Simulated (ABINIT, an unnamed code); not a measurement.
## SnSe2 (P-3m1): Grüneisen parameters

Aim: how the phonons of SnSe2 (P-3m1) shift with volume.

Program: ABINIT 10.8.3. Level of theory: DFT LDA, scalar-relativistic, plane waves, HGH norm-conserving pseudopotentials. Results are calculated unless marked as measured.

**1. Starting point**

It takes space group P-3m1 (No. 164, trigonal). The conventional cell has a = 3.807 Å, b = 3.807 Å, c = 5.866 Å, α = 90.00°, β = 90.00°, γ = 120.00°. Nearest to Sn lie 6 Se at 2.70 Å. Se has 3 Sn at 2.70 Å nearest. Farther neighbours and most contacts between anions are not listed.

**2. Relaxing the cell and atoms**

The harmonic expansion needs vanishing forces, and a free crystal bears no stress, so cell and atoms are brought to rest. Stress is more sensitive to the basis than forces are: the last 3 Ha under the cutoff are smoothed with ecutsm, and the cutoff is raised above that of the later runs.

The starting cell comes from a relaxation made beforehand in the unnamed code (LDA, PseudoDojo NC).

The input, relax.abi:

```
# relaxation
ionmov 2
optcell 2
dilatmx 1.08
ntime 40
tolmxf 1.0d-05
tolvrs 1.0d-14
prtwf 0
prtden 0
chksymtnons 0

# basis, mesh and filling
ecut 26.0
ecutsm 3.0
ixc 7
ngkpt 9 9 6
nshiftk 1
shiftk 0.0 0.0 0.0
istwfk *1
occopt 7
tsmear 0.001
nband 14
nstep 100
diemac 9.0
prtebands 0
prtgsr 0
useylm 1

# cell and atoms
acell 7.19346904 7.19346904 11.08581194
rprim 
    1.0 0.0 0.0
    -0.5 0.8660254038 0.0
    0.0 0.0 1.0
ntypat 2
znucl 50 34
natom 3
typat 1 2 2
xred 
    0.0 0.0 0.0
    1/3 2/3 0.2686979912
    2/3 1/3 0.7313020088
pp_dirpath "./pseudo"
pseudos "Sn.hgh, Se.hgh"
```

Run with:

```bash
> OMP_NUM_THREADS=1 mpirun -n 8 abinit relax.abi > relax.log
```

Numbers of over 12 decimals in the logs are rounded to 6 here.

relax.abo, the main output file:

```text
[banners, grids, parts of the stress and lines that vanish by symmetry left out]
- input  file    -> relax.abi
- output file    -> relax.abo
- root for input  files -> relaxi
[...]
Symmetries : space group P-3 m 1 (#164); Bravais hP (primitive hexag.)
[...]
mpw =        3988          nfft =       77760          nkpt =          62
[...]
== DATASET  1 ==================================================================
[...]
cutoff_energies: {ecut:  26.0, pawecutdg:  -1.0, }
[...]
Exchange-correlation functional for the present dataset will be:
  LDA: Perdew-Wang 92 LSD fit to Ceperley-Alder data - ixc=7
[...]
ETOT  1  -22.574002227893    -2.257E+01 3.206E-02 1.010E+02
 ETOT  2  -22.599408647061    -2.541E-02 6.341E-03 2.527E+01
 ETOT  3  -22.601587964491    -2.179E-03 4.657E-03 4.885E-01
 ETOT  4  -22.601648664639    -6.070E-05 4.615E-04 7.354E-02
 ETOT  5  -22.601652883583    -4.219E-06 1.792E-04 9.529E-04
[...]
At SCF step   11       vres2   =  4.10E-16 < tolvrs=  1.00E-14 =>converged.
[...]
sigma(1 1)=  2.33144686E-05  sigma(3 2)=  0.00000000E+00
  sigma(2 2)=  2.33144685E-05  sigma(3 1)=  0.00000000E+00
  sigma(3 3)=  2.43304985E-05  sigma(2 1)=  0.00000000E+00
[...]
convergence: {deltae: -2.416E-13, res2:  4.098E-16, residm:  3.889E-05, diffor: null, }
etotal    :  -2.26016530E+01
[...]
ETOT  1  -22.601672583858    -2.260E+01 1.044E-01 1.417E-01
[...]
At SCF step    9       vres2   =  9.62E-16 < tolvrs=  1.00E-14 =>converged.
[...]
sigma(1 1)=  1.75509011E-05  sigma(3 2)=  0.00000000E+00
  sigma(2 2)=  1.75509010E-05  sigma(3 1)=  0.00000000E+00
  sigma(3 3)=  1.68920256E-05  sigma(2 1)=  0.00000000E+00
[...]
convergence: {deltae: -2.984E-13, res2:  9.619E-16, residm:  1.427E-05, diffor: null, }
etotal    :  -2.26016826E+01
[...]
ETOT  1  -22.601632554022    -2.260E+01 3.225E+00 1.233E+00
[...]
At SCF step    9       vres2   =  6.21E-15 < tolvrs=  1.00E-14 =>converged.
[...]
sigma(1 1)=  7.70229305E-07  sigma(3 2)=  0.00000000E+00
  sigma(2 2)=  7.70229199E-07  sigma(3 1)=  0.00000000E+00
  sigma(3 3)= -4.36922091E-06  sigma(2 1)=  0.00000000E+00
[...]
convergence: {deltae:  1.492E-13, res2:  6.207E-15, residm:  1.050E-01, diffor: null, }
etotal    :  -2.26017179E+01
[...]
ETOT  1  -22.601718220058    -2.260E+01 3.591E-02 5.516E-04
[...]
At SCF step    7       vres2   =  6.98E-15 < tolvrs=  1.00E-14 =>converged.
[...]
sigma(1 1)=  8.71637161E-07  sigma(3 2)=  0.00000000E+00
  sigma(2 2)=  8.71637055E-07  sigma(3 1)=  0.00000000E+00
  sigma(3 3)= -4.02453696E-06  sigma(2 1)=  0.00000000E+00
[...]
convergence: {deltae:  2.167E-13, res2:  6.979E-15, residm:  1.957E-03, diffor: null, }
etotal    :  -2.26017183E+01
[...]
ETOT  1  -22.601655784258    -2.260E+01 3.682E-02 8.998E-01
[...]
sigma(1 1)=  2.90757891E-07  sigma(3 2)=  0.00000000E+00
  sigma(2 2)=  2.90757785E-07  sigma(3 1)=  0.00000000E+00
[...]
convergence: {deltae: -1.847E-13, res2:  8.549E-15, residm:  2.309E-08, diffor: null, }
etotal    :  -2.26017243E+01
[...]
ETOT  1  -22.601713272143    -2.260E+01 8.113E-04 1.718E-01
[...]
convergence: {deltae:  8.882E-14, res2:  7.438E-16, residm:  1.161E-11, diffor: null, }
etotal    :  -2.26017253E+01
[...]
ETOT  1  -22.601718854835    -2.260E+01 6.786E-07 1.026E-01
[...]
convergence: {deltae: -2.096E-13, res2:  2.846E-16, residm:  5.349E-10, diffor: null, }
etotal    :  -2.26017260E+01
[...]
ETOT  1  -22.601721648002    -2.260E+01 1.653E-07 6.890E-02
[...]
convergence: {deltae: -4.263E-14, res2:  2.398E-16, residm:  2.068E-09, diffor: null, }
etotal    :  -2.26017266E+01
[...]
ETOT  1  -22.601719149621    -2.260E+01 8.444E-07 1.072E-01
[...]
convergence: {deltae: -1.172E-13, res2:  9.048E-16, residm:  1.618E-08, diffor: null, }
etotal    :  -2.26017276E+01
[...]
ETOT  1  -22.601726575097    -2.260E+01 7.445E-07 1.367E-02
[...]
convergence: {deltae:  1.634E-13, res2:  3.032E-16, residm:  3.138E-07, diffor: null, }
etotal    :  -2.26017280E+01
[...]
ETOT  1  -22.601727930191    -2.260E+01 2.830E-07 3.323E-03
[...]
At SCF step    9       vres2   =  4.19E-17 < tolvrs=  1.00E-14 =>converged.
[...]
sigma(2 2)= -1.75455859E-07  sigma(3 1)=  0.00000000E+00
  sigma(3 3)= -2.12946671E-07  sigma(2 1)=  0.00000000E+00
[...]
convergence: {deltae:  1.990E-13, res2:  4.187E-17, residm:  4.027E-09, diffor: null, }
etotal    :  -2.26017282E+01
[...]
ETOT  1  -22.601728039324    -2.260E+01 4.491E-08 1.734E-03
[...]
ETOT  7  -22.601728160951     8.527E-14 1.401E-11 1.298E-13
 ETOT  8  -22.601728160951    -6.395E-14 1.427E-11 9.378E-16
 At SCF step    8       vres2   =  9.38E-16 < tolvrs=  1.00E-14 =>converged.
[...]
sigma(1 1)=  2.40521247E-10  sigma(3 2)=  0.00000000E+00
  sigma(2 2)=  2.40415912E-10  sigma(3 1)=  0.00000000E+00
  sigma(3 3)= -1.93763723E-08  sigma(2 1)=  0.00000000E+00
[...]
convergence: {deltae: -6.395E-14, res2:  9.378E-16, residm:  1.427E-11, diffor: null, }
etotal    :  -2.26017282E+01
[...]
At Broyd/MD step  12, gradients are converged :
[...]
sigma(1 1)=  2.40521247E-10  sigma(3 2)=  0.00000000E+00
  sigma(2 2)=  2.40415912E-10  sigma(3 1)=  0.00000000E+00
  sigma(3 3)= -1.93763723E-08  sigma(2 1)=  0.00000000E+00
[...]
- sigma(1 1)=  7.07637940E-06  sigma(3 2)=  0.00000000E+00
- sigma(2 2)=  7.07328034E-06  sigma(3 1)=  0.00000000E+00
- sigma(3 3)= -5.70072555E-04  sigma(2 1)=  0.00000000E+00
[...]
fcart     -0.0000000000E+00  1.1569903800E-28 -0.0000000000E+00
           strten      2.4052124702E-10  2.4041591200E-10 -1.9376372304E-08
================================================================================

[key lines of the parts left out:]
pressure_GPa:   1.8531E-04
Total energy (etotal) [Ha]= -2.26017281609512E+01
```

Run time: 70 s. Hardware: 8 MPI ranks of AMD EPYC 9R45, shared host; 9.2 min of CPU time.

Relaxation path:

```csv
step,energy less that of the first step (eV),largest force (eV/Å),volume (Å³)
1,0.0000,0.1091,73.62
2,-0.0008,0.0829,73.46
3,-0.0018,0.0079,73.02
4,-0.0018,0.0089,73.03
5,-0.0019,0.0224,73.17
6,-0.0020,0.0195,73.19
7,-0.0020,0.0136,73.19
8,-0.0020,0.0075,73.21
9,-0.0020,0.0003,73.27
10,-0.0020,0.0027,73.33
11,-0.0020,0.0011,73.35
12,-0.0020,0.0002,73.36
```

```csv
"conventional cell, symmetrised",before,after,change
a (Å),3.807,3.792,-0.4 %
b (Å),3.807,3.792,-0.4 %
c (Å),5.866,5.890,+0.4 %
volume (Å³/atom),24.54,24.45,-0.4 %
```

The atoms that moved most (Å, as changes of fractional coordinates times the final cell):

```csv
atom,dx,dy,dz,length
Se2,0.000,0.000,-0.014,0.014
Se3,0.000,0.000,0.014,0.014
```

Final coordinates:

```
Sn Se
1.0
     3.79218    0.00000    0.00000
    -1.89609    3.28412    0.00000
     0.00000    0.00000    5.89012
Sn Se
1 2
Direct
  0.00000 0.00000 0.00000
  0.33333 0.66667 0.26637
  0.66667 0.33333 0.73363
```

Numbers from this step:

```yaml
volume_per_atom: 24.45 Å³
pressure: 1.85e-4 GPa
gap_on_the_k_mesh: 0.2114 eV
```

The volume changes by -0.4 % from the cell with which this run began.

**3. Ground state**

First-order wavefunctions inherit every error of the ground state, hence the very tight tolvrs. Occupations are smeared.

The input, gs.abi:

```
# ground state
tolvrs 1.0d-16
prtden 1
prtwf 1

# basis, mesh and filling
ecut 20.0
ixc 7
ngkpt 9 9 6
nshiftk 1
shiftk 0.0 0.0 0.0
istwfk *1
occopt 7
tsmear 0.001
nband 14
nstep 100
diemac 9.0
prtebands 0
prtgsr 0
useylm 1

# cell and atoms
acell 7.166176297 7.166176297 11.13070691
rprim 
    1.0 0.0 0.0
    -0.5 0.8660254038 0.0
    0.0 0.0 1.0
ntypat 2
znucl 50 34
natom 3
typat 1 2 2
xred 
    0.0 0.0 0.0
    1/3 2/3 0.2663685906
    2/3 1/3 0.7336314094
pp_dirpath "./pseudo"
pseudos "Sn.hgh, Se.hgh"
```

Run with:

```bash
> OMP_NUM_THREADS=1 mpirun -n 8 abinit gs.abi > gs.log
```

gs.abo, the main output file:

```text
[banners, grids, parts of the stress and lines that vanish by symmetry left out]
- input  file    -> gs.abi
- output file    -> gs.abo
- root for input  files -> gsi
[...]
Symmetries : space group P-3 m 1 (#164); Bravais hP (primitive hexag.)
[...]
mpw =        2141          nfft =       43200          nkpt =          62
[...]
== DATASET  1 ==================================================================
[...]
cutoff_energies: {ecut:  20.0, pawecutdg:  -1.0, }
[...]
Exchange-correlation functional for the present dataset will be:
  LDA: Perdew-Wang 92 LSD fit to Ceperley-Alder data - ixc=7
[...]
ETOT  1  -22.571936299550    -2.257E+01 3.015E-02 5.323E+01
 ETOT  2  -22.595586451312    -2.365E-02 1.126E-03 1.291E+01
 ETOT  3  -22.597536417445    -1.950E-03 7.860E-04 2.588E-01
 ETOT  4  -22.597594512133    -5.809E-05 2.407E-04 4.251E-02
 ETOT  5  -22.597598849813    -4.338E-06 1.257E-04 4.555E-04
[...]
ETOT 11  -22.597598929425     9.592E-14 3.156E-05 2.794E-16
 ETOT 12  -22.597598929425     7.105E-14 3.839E-05 4.657E-18
 At SCF step   12       vres2   =  4.66E-18 < tolvrs=  1.00E-16 =>converged.
[...]
sigma(1 1)=  3.77628943E-05  sigma(3 2)=  0.00000000E+00
  sigma(2 2)=  3.77628942E-05  sigma(3 1)=  0.00000000E+00
  sigma(3 3)=  3.82876090E-05  sigma(2 1)=  0.00000000E+00
[...]
convergence: {deltae:  7.105E-14, res2:  4.657E-18, residm:  3.839E-05, diffor: null, }
etotal    :  -2.25975989E+01
[...]
sigma(1 1)=  3.77628943E-05  sigma(3 2)=  0.00000000E+00
  sigma(2 2)=  3.77628942E-05  sigma(3 1)=  0.00000000E+00
  sigma(3 3)=  3.82876090E-05  sigma(2 1)=  0.00000000E+00
[...]
- sigma(1 1)=  1.11102271E+00  sigma(3 2)=  0.00000000E+00
- sigma(2 2)=  1.11102270E+00  sigma(3 1)=  0.00000000E+00
- sigma(3 3)=  1.12646035E+00  sigma(2 1)=  0.00000000E+00
[...]
fcart      5.0099153050E-29 -2.8924759499E-29 -0.0000000000E+00
           strten      3.7762894292E-05  3.7762894186E-05  3.8287609006E-05
================================================================================

[key lines of the parts left out:]
pressure_GPa:  -1.1162E+00
```

It took 4.7 s on 8 MPI ranks; 36 s of CPU time.

Read from the output:

```
pressure          : -1.116 GPa
gap on the k-mesh : 0.2101 eV
```

The cell stands at -1.1 GPa: the relaxation ran with a smoothed and higher cutoff, and the difference is a stress of the finite basis.

(Part 1 of 7 ends here.)

[Host names and launcher messages were left out of these logs when they were recorded.]

[Logs are printed without paths, hosts, clocks, repeated set-up lines and the standing remarks that a program may print on its own settings, such as how far it seeks lower states.]

[Hosts, paths, dates, database ids (printed as entryN), source tags and the programs' standing remarks are cut or masked in the printed files.]
